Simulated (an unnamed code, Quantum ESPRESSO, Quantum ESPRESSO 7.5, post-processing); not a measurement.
**Y(0001), 4 layers: capacitance across a vacuum gap**

Aim: potential against charge for Y(0001), 4 layers facing a metal electrode, and the capacitance that follows.

Calculated with Quantum ESPRESSO 7.5; plane-wave DFT, PBEsol, GBRV ultrasoft pseudopotentials (geometry by the unnamed code with PAW datasets; geometry under PBE).

Experimental background.

“Anisotropic work function of elemental crystals” (2019, arxiv:1902.07811) quotes from earlier work for Y (polycrystalline sample, no single face): work function, loosely compared (polycrystalline sample, no single face) 3.1 eV.

This is a report of a sequence of runs, with most program output left out.

## Step 1: Set-up

The cell holds 4 atoms: 4 Y. Cell: a = 3.650 Å, b = 3.650 Å, c = 23.601 Å, α = 90.0°, β = 90.0°, γ = 60.0°. It derives from Y. Vacuum lies along c.

Structure file:

```
Y
1.0
     3.65000    0.00000    0.00000
     1.82500    3.16099    0.00000
     0.00000    0.00000   23.60122
Y
4
Cartesian
  3.6500 2.1073 7.5000
  0.0000 0.0000 10.3671
  3.6500 2.1073 13.2341
  0.0000 0.0000 16.1012
```

## Step 2: Relaxation with the unnamed code

A relaxation in the unnamed code fixes the structure of this slab for the runs on it.

input.yaml reads:

```yaml
crystal:
  lattice:
    - [3.65, 0.0, 0.0]
    - [1.825, 3.1609927238, 0.0]
    - [0.0, 0.0, 23.601225]
  atoms:
    - { symbol: "Y", position: [0.6666666667, 0.6666666667, 0.3177801152] }
    - { symbol: "Y", position: [0.0, 0.0, 0.4392600384] }
    - { symbol: "Y", position: [0.6666666667, 0.6666666667, 0.5607399616] }
    - { symbol: "Y", position: [0.0, 0.0, 0.6822198848] }
kpoints:
  mp_grid: { grid: [6, 6, 1] }
hamiltonian:
  xc: pbe
scf:
  occupations: { method: fermi_dirac, width: 0.1 }
  convergence: { dr2_threshold: 1.0e-08 }
efield:
  axis: 3
  dipole_correction: true
  ramp_position: 0.97
  ramp_width: 0.04
relax:
  f_tol: 0.01
  constraints: [{ sites: [0, 1] }]
output:
  write_potential: true
  write_density: true
  volumetric_format: npy
```

Launch:

```sh
$ dft run input.yaml --threads 4 --pin off --max-ram 8192MiB --backend cpu --events-out ev --progress --plain --runs-dir out
```

Elapsed: 3.7 s, on 4 threads of Arm Neoverse V2, shared host; peak memory 0.51 GiB.

Relaxation path:

```
step  energy less that of the first step (eV)  largest force component (eV/Å)
   1                                   0.0000                          0.2193
   2                                  -0.0096                          0.0108
   3                                  -0.0096                          0.0008
```

Forces are held to the 6 operations that the run works with; a distortion that breaks them can't arise in this run.

The atoms that moved most (Å):

```
atom     dx     dy      dz  length
  Y4  0.000  0.000  -0.070   0.070
  Y3  0.000  0.000   0.026   0.026
```

Final coordinates:

```xyz
4
Lattice="3.6500 0.0000 0.0000 1.8250 3.1610 0.0000 0.0000 0.0000 23.6012" Properties=species:S:1:pos:R:3
Y     3.6500    2.1073    7.5000
Y     0.0000    0.0000   10.3671
Y     3.6500    2.1073   13.2603
Y     0.0000    0.0000   16.0317
```

The relaxation lowers the energy by 2 meV an atom. Held were the atoms numbered 1 and 2; the forces quoted are those on the free ones.

Read from the output:

- free energy: -15393.3864 eV
- energy at zero smearing: -15393.2400 eV
- smearing term TS: 0.2929 eV
- Fermi energy: 2.934 eV
- symmetry operations: 6
- work function of the upper face: 3.352 eV
- work function of the lower face: 3.365 eV
- dipole along the normal: 8.24e-4 e·Å

## Step 3: Self-consistent run: charge -0.0346 e

ESM with bc3 puts vacuum below and a metal electrode at the cell's upper end, z = c/2, which holds the counter charge and sets the zero of potential. tot_charge counts missing electrons, so a negative value adds electrons. The energies and forces that the log prints for charged cells are not used here.

Level of this step: plane-wave DFT, PBEsol, GBRV ultrasoft pseudopotentials (Quantum ESPRESSO 7.5).

q0.in reads:

```
&control
  prefix = 'q0'
  outdir = './out'
  pseudo_dir = './pseudo'
  calculation = 'scf'
  tprnfor = .true.
/
&system
  ibrav = 0
  nat = 4
  ntyp = 1
  ecutwfc = 40
  ecutrho = 200
  occupations = 'smearing'
  smearing = 'mv'
  degauss = 0.02
  assume_isolated = 'esm'
  esm_bc = 'bc3'
  tot_charge = -0.0346
/
&electrons
  conv_thr = 1e-08
  mixing_beta = 0.4
  electron_maxstep = 120
  mixing_mode = 'local-TF'
/
ATOMIC_SPECIES
  Y   88.9058  y_pbesol_v1.4.uspp.F.UPF
CELL_PARAMETERS angstrom
  3.64999999999238 0.00000000000000 0.00000000000000
  1.82499999999619 3.16099272380660 0.00000000000000
  0.00000000000000 0.00000000000000 23.60122500000000
ATOMIC_POSITIONS crystal
  Y   0.666666666667 0.666666666667 -0.117190596783
  Y   0.000000000000 0.000000000000 0.004289326417
  Y   0.666666666667 0.666666666667 0.126878134243
  Y   -0.000000000000 0.000000000000 0.244302642874
K_POINTS automatic
  6 6 1 0 0 0
```

Launch:

```sh
$ OMP_NUM_THREADS=1 mpirun -n 4 pw.x -nk 2 -in q0.in > q0.out
```

This step gave:

* Fermi energy: -1.676 eV
* slope of the potential below: -0.003049 eV/Å
* vacuum line at the lower end of the cell, over the Fermi level: 3.369 eV
* slope of the potential above: -0.5410 eV/Å
* vacuum line at the upper end of the cell, over the Fermi level: 1.675 eV

Electrostatic potential energy of an electron; zero at the Fermi level. Potential energy, planar mean against z:

z (Å), potential energy, planar mean (eV) and a bar from the least value:
```
    -11.5        3.4 ##############################
    -11.0        3.4 ##############################
    -10.5        3.4 ##############################
    -10.0        3.4 ##############################
     -9.5        3.4 ##############################
     -9.0        3.4 ##############################
     -8.5        3.4 ##############################
     -8.0        3.4 ##############################
     -7.5        3.4 ##############################
     -7.0        3.4 ##############################
     -6.5        3.3 ##############################
     -6.0        3.3 ##############################
     -5.5        3.2 ##############################
     -5.0        2.8 #############################
     -4.5        2.0 ############################
     -4.0        0.0 ##########################
     -3.5       -5.4 ###################
     -3.0      -17.9 ##
     -2.5      -17.0 ###
     -2.0       -3.9 #####################
     -1.5        0.8 ###########################
     -1.0        0.0 ##########################
     -0.5       -7.6 ################
      0.0      -19.4 
      0.5      -13.4 ########
      1.0       -1.9 #######################
      1.5        0.9 ###########################
      2.0       -0.9 ########################
      2.5      -10.6 ############
      3.0      -19.6 
      3.5      -10.2 ############
      4.0       -0.7 #########################
      4.5        0.6 ##########################
      5.0       -3.8 #####################
      5.5      -16.9 ####
      6.0      -17.9 ##
      6.5       -5.5 ##################
      7.0        0.1 ##########################
      7.5        2.1 ############################
      8.0        2.9 #############################
      8.5        3.1 ##############################
      9.0        3.0 ##############################
      9.5        2.9 #############################
     10.0        2.6 #############################
     10.5        2.4 #############################
     11.0        2.1 ############################
     11.5        1.8 ############################
```

The run needed 70 iterations to bring the estimated error under 1e-08 Ry.

Inside the slab this potential holds the local part of the pseudopotentials, which can be repulsive at the nuclei; only its value in the vacuum has a meaning of its own.

Gauss's law asks for a slope of 180.95 q/A = -0.543 eV/Å in the gap; the run gives -0.541.

## Step 4: Ground state: charge -0.0173 e

The charge is stepped; where the run before has converged, its density is the start.

q1.in, as its differences from the input of step 3:

```diff
@@ -1,3 +1,3 @@
 &control
-  prefix = 'q0'
+  prefix = 'q1'
   outdir = './out'
@@ -18,3 +18,3 @@
   esm_bc = 'bc3'
-  tot_charge = -0.0346
+  tot_charge = -0.0173
 /
@@ -25,2 +25,3 @@
   mixing_mode = 'local-TF'
+  startingpot = 'file'
 /
```

Launch:

```sh
$ cp -r out/q0.save out/q1.save
$ OMP_NUM_THREADS=1 mpirun -n 4 pw.x -nk 2 -in q1.in > q1.out
```

Numbers from this step:

- Fermi energy: -2.473 eV
- vacuum line at the lower end of the cell, over the Fermi level: 3.362 eV
- slope of the potential above: -0.2706 eV/Å
- vacuum line at the upper end of the cell, over the Fermi level: 2.473 eV

The electrode's potential over the Fermi level goes from 1.675 to 2.473 eV, the far face's from 3.369 to 3.362 eV.

## Step 5: SCF with pw.x

q2.in, as its differences from the input of step 4:

```diff
@@ -1,3 +1,3 @@
 &control
-  prefix = 'q1'
+  prefix = 'q2'
   outdir = './out'
@@ -18,3 +18,3 @@
   esm_bc = 'bc3'
-  tot_charge = -0.0173
+  tot_charge = 0.0
 /
```

Launch:

```sh
$ cp -r out/q1.save out/q2.save
$ OMP_NUM_THREADS=1 mpirun -n 4 pw.x -nk 2 -in q2.in > q2.out
```

This step gave:

* Fermi energy: -3.341 eV
* vacuum line at the lower end of the cell, over the Fermi level: 3.358 eV
* slope of the potential above: 0.001289 eV/Å
* vacuum line at the upper end of the cell, over the Fermi level: 3.341 eV

The run needed 39 iterations to bring the estimated error under 1e-08 Ry.

The electrode's potential over the Fermi level goes from 2.473 to 3.341 eV, the far face's from 3.362 to 3.358 eV.

## Step 6: SCF with pw.x: charge 0.0173 e

q3.in, as its differences from the input of step 5:

```diff
@@ -1,3 +1,3 @@
 &control
-  prefix = 'q2'
+  prefix = 'q3'
   outdir = './out'
@@ -18,3 +18,3 @@
   esm_bc = 'bc3'
-  tot_charge = 0.0
+  tot_charge = 0.0173
 /
```

Launch:

```sh
$ cp -r out/q2.save out/q3.save
$ OMP_NUM_THREADS=1 mpirun -n 4 pw.x -nk 2 -in q3.in > q3.out
```

Numbers from this step:

| Quantity | Value |
| --- | --- |
| Fermi energy | -4.271 eV |
| vacuum line at the lower end of the cell, over the Fermi level | 3.357 eV |
| slope of the potential above | 0.2739 eV/Å |
| vacuum line at the upper end of the cell, over the Fermi level | 4.272 eV |

The electrode's potential over the Fermi level goes from 3.341 to 4.272 eV, the far face's from 3.358 to 3.357 eV.

## Step 7: SCF with pw.x: charge 0.0346 e

q4.in, as its differences from the input of step 6:

```diff
@@ -1,3 +1,3 @@
 &control
-  prefix = 'q3'
+  prefix = 'q4'
   outdir = './out'
@@ -18,3 +18,3 @@
   esm_bc = 'bc3'
-  tot_charge = 0.0173
+  tot_charge = 0.0346
 /
```

Launch:

```sh
$ cp -r out/q3.save out/q4.save
$ OMP_NUM_THREADS=1 mpirun -n 4 pw.x -nk 2 -in q4.in > q4.out
```

Numbers from this step:

```
Fermi energy                                                   : -5.250 eV
vacuum line at the lower end of the cell, over the Fermi level : 3.361 eV
slope of the potential above                                   : 0.5469 eV/Å
vacuum line at the upper end of the cell, over the Fermi level : 5.253 eV
```

The electrode's potential over the Fermi level goes from 4.272 to 5.253 eV, the far face's from 3.357 to 3.361 eV.

## Step 8: Ground state: charge 0.0692 e

q5.in, as its differences from the input of step 7:

```diff
@@ -1,3 +1,3 @@
 &control
-  prefix = 'q4'
+  prefix = 'q5'
   outdir = './out'
@@ -18,3 +18,3 @@
   esm_bc = 'bc3'
-  tot_charge = 0.0346
+  tot_charge = 0.0692
 /
```

Launch:

```sh
$ cp -r out/q4.save out/q5.save
$ OMP_NUM_THREADS=1 mpirun -n 4 pw.x -nk 2 -in q5.in > q5.out
```

This step gave:

```
Fermi energy                                                   : -7.320 eV
vacuum line at the lower end of the cell, over the Fermi level : 3.360 eV
slope of the potential above                                   : 1.093 eV/Å
vacuum line at the upper end of the cell, over the Fermi level : 7.324 eV
```

The electrode's potential over the Fermi level goes from 5.253 to 7.324 eV, the far face's from 3.361 to 3.360 eV.

Gauss's law asks for a slope of 180.95 q/A = 1.085 eV/Å in the gap; the run gives 1.093.

Each curve counts from the Fermi level of its own run.

The potential energy (potential at -0.0346 e) oscillates, so the rows of the table below give means over windows of 2.84 Å about each position, cut where the curve ends. Its maxima inside the range that stand out by 2 % of the span (Å: eV): -1.3: 1.07, 1.5: 0.939, 4.4: 0.746, 8.5: 3.11. Its minima: -2.7: -20.2, 0.1: -19.9, 3.0: -19.7, 5.8: -20.2.

The runs together. Potential energy against z; means over each step:

```
 z (Å)  potential at -0.0346 e (eV)  potential at -0.0173 e (eV)  potential at 0 e (eV)  potential at 0.0173 e (eV)  potential at 0.0346 e (eV)  potential at 0.0692 e (eV)
-10.38                         3.37                         3.36                   3.36                        3.36                        3.36                        3.36
 -7.54                         3.35                         3.35                   3.35                        3.35                        3.35                        3.35
 -4.70                        0.873                        0.872                  0.872                       0.872                       0.876                       0.875
 -1.86                        -7.32                        -7.33                  -7.33                       -7.33                       -7.32                       -7.32
  0.98                        -7.17                        -7.17                  -7.17                       -7.17                       -7.17                       -7.17
  3.82                        -7.52                        -7.52                  -7.53                       -7.53                       -7.53                       -7.53
  6.66                        -6.28                        -6.31                  -6.34                       -6.36                       -6.38                       -6.40
  9.50                         2.77                         2.99                   3.26                        3.59                        3.96                        4.80
```

## Step 9: Potential against charge, and the capacitance

This step gave:

* mean capacitance (straight-line fit): 2.538 μF/cm²
* effective gap ε₀/C: 3.488 Å

Table of electrode's potential less the Fermi level by charge of the slab:

```
charge of the slab (1e13 e/cm²)  electrode's potential less the Fermi level (eV)
                          -3.00                                             1.68
                          -1.50                                             2.47
                           0.00                                             3.34
                           1.50                                             4.27
                           3.00                                             5.25
                           6.00                                             7.32
```

Differential capacitance against charge of the slab:

```
charge of the slab (1e13 e/cm²)  differential capacitance (μF/cm²)
                          -2.25                               3.01
                          -0.75                               2.77
                           0.75                               2.58
                           2.25                               2.45
                           4.50                               2.32
```

## Step 10: Self-consistent run: constant Fermi level -5.0 eV

GC-SCF turns the question round: the Fermi level is set (gcscf_mu, against the electrode) and the charge is found.

mu0.in, as its differences from the input of step 8:

```diff
@@ -1,3 +1,3 @@
 &control
-  prefix = 'q5'
+  prefix = 'mu0'
   outdir = './out'
@@ -18,10 +18,14 @@
   esm_bc = 'bc3'
-  tot_charge = 0.0692
+  lgcscf = .true.
+  gcscf_mu = -5.0
+  gcscf_conv_thr = 0.001
 /
 &electrons
-  conv_thr = 1e-08
-  mixing_beta = 0.4
-  electron_maxstep = 120
-  mixing_mode = 'local-TF'
-  startingpot = 'file'
+  conv_thr = 1e-09
+  mixing_beta = 0.2
+  electron_maxstep = 160
+  mixing_mode = 'TF'
+  diagonalization = 'rmm-davidson'
+  diago_rmm_conv = .false.
+  diago_full_acc = .true.
 /
```

Launch:

```sh
$ OMP_NUM_THREADS=1 mpirun -n 4 pw.x -nk 2 -in mu0.in > mu0.out
```

This step gave:

| Property | Result |
| --- | --- |
| Fermi energy | -5.000 eV |
| charge found by GC-SCF | 0.03030 e |
| vacuum line at the lower end of the cell, over the Fermi level | 3.350 eV |
| slope of the potential above | 0.4790 eV/Å |
| vacuum line at the upper end of the cell, over the Fermi level | 5.002 eV |

The potential energy, planar mean oscillates, so the rows of the table below give means over windows of 1 Å about each position, cut where the curve ends. Its maxima inside the range that stand out by 2 % of the span (Å: eV): -1.3: 1.06, 1.5: 0.929, 4.4: 0.724. Its minima: -2.7: -20.2, 0.1: -19.9, 3.0: -19.7, 5.8: -20.2.

Electrostatic potential energy of an electron; zero at the Fermi level. Potential energy, planar mean against z; means over each step:

```
z (Å)  potential energy, planar mean (eV)
  -11                                3.35
  -10                                3.35
   -9                                3.35
   -8                                3.35
   -7                                3.34
   -6                                3.27
   -5                                2.74
   -4                              -0.535
   -3                               -15.5
   -2                               -5.58
   -1                               -1.09
    0                               -16.0
    1                               -3.52
    2                               -2.26
    3                               -16.3
    4                               -2.09
    5                               -5.64
    6                               -15.4
    7                              -0.633
    8                                2.75
    9                                3.62
   10                                4.14
   11                                4.62
```

Gauss's law asks for a slope of 180.95 q/A = 0.475 eV/Å in the gap; the run gives 0.479.

## Step 11: SCF with pw.x: constant Fermi level -6.0 eV

mu1.in, as its differences from the input of step 10:

```diff
@@ -1,3 +1,3 @@
 &control
-  prefix = 'mu0'
+  prefix = 'mu1'
   outdir = './out'
@@ -19,3 +19,3 @@
   lgcscf = .true.
-  gcscf_mu = -5.0
+  gcscf_mu = -6.0
   gcscf_conv_thr = 0.001
```

Launch:

```sh
$ OMP_NUM_THREADS=1 mpirun -n 4 pw.x -nk 2 -in mu1.in > mu1.out
```

Numbers from this step:

| Property | Result |
| --- | --- |
| Fermi energy | -6.000 eV |
| charge found by GC-SCF | 0.04741 e |
| vacuum line at the lower end of the cell, over the Fermi level | 3.352 eV |
| slope of the potential above | 0.7491 eV/Å |
| vacuum line at the upper end of the cell, over the Fermi level | 6.003 eV |

Gauss's law asks for a slope of 180.95 q/A = 0.744 eV/Å in the gap; the run gives 0.749.

(Part 1 of 2 ends here.)

[Logs are printed without paths, hosts, clocks, repeated set-up lines and the standing remarks that a program may print on its own settings, such as how far it seeks lower states.]

[Hosts, paths, dates, database ids (printed as entryN), source tags and the programs' standing remarks are cut or masked in the printed files.]

[Maps of the electrostatic potential energy from the unnamed code leave out the sawtooth potential of an applied field or a dipole correction, so their vacuum need not be flat; planar profiles and work functions include it.]
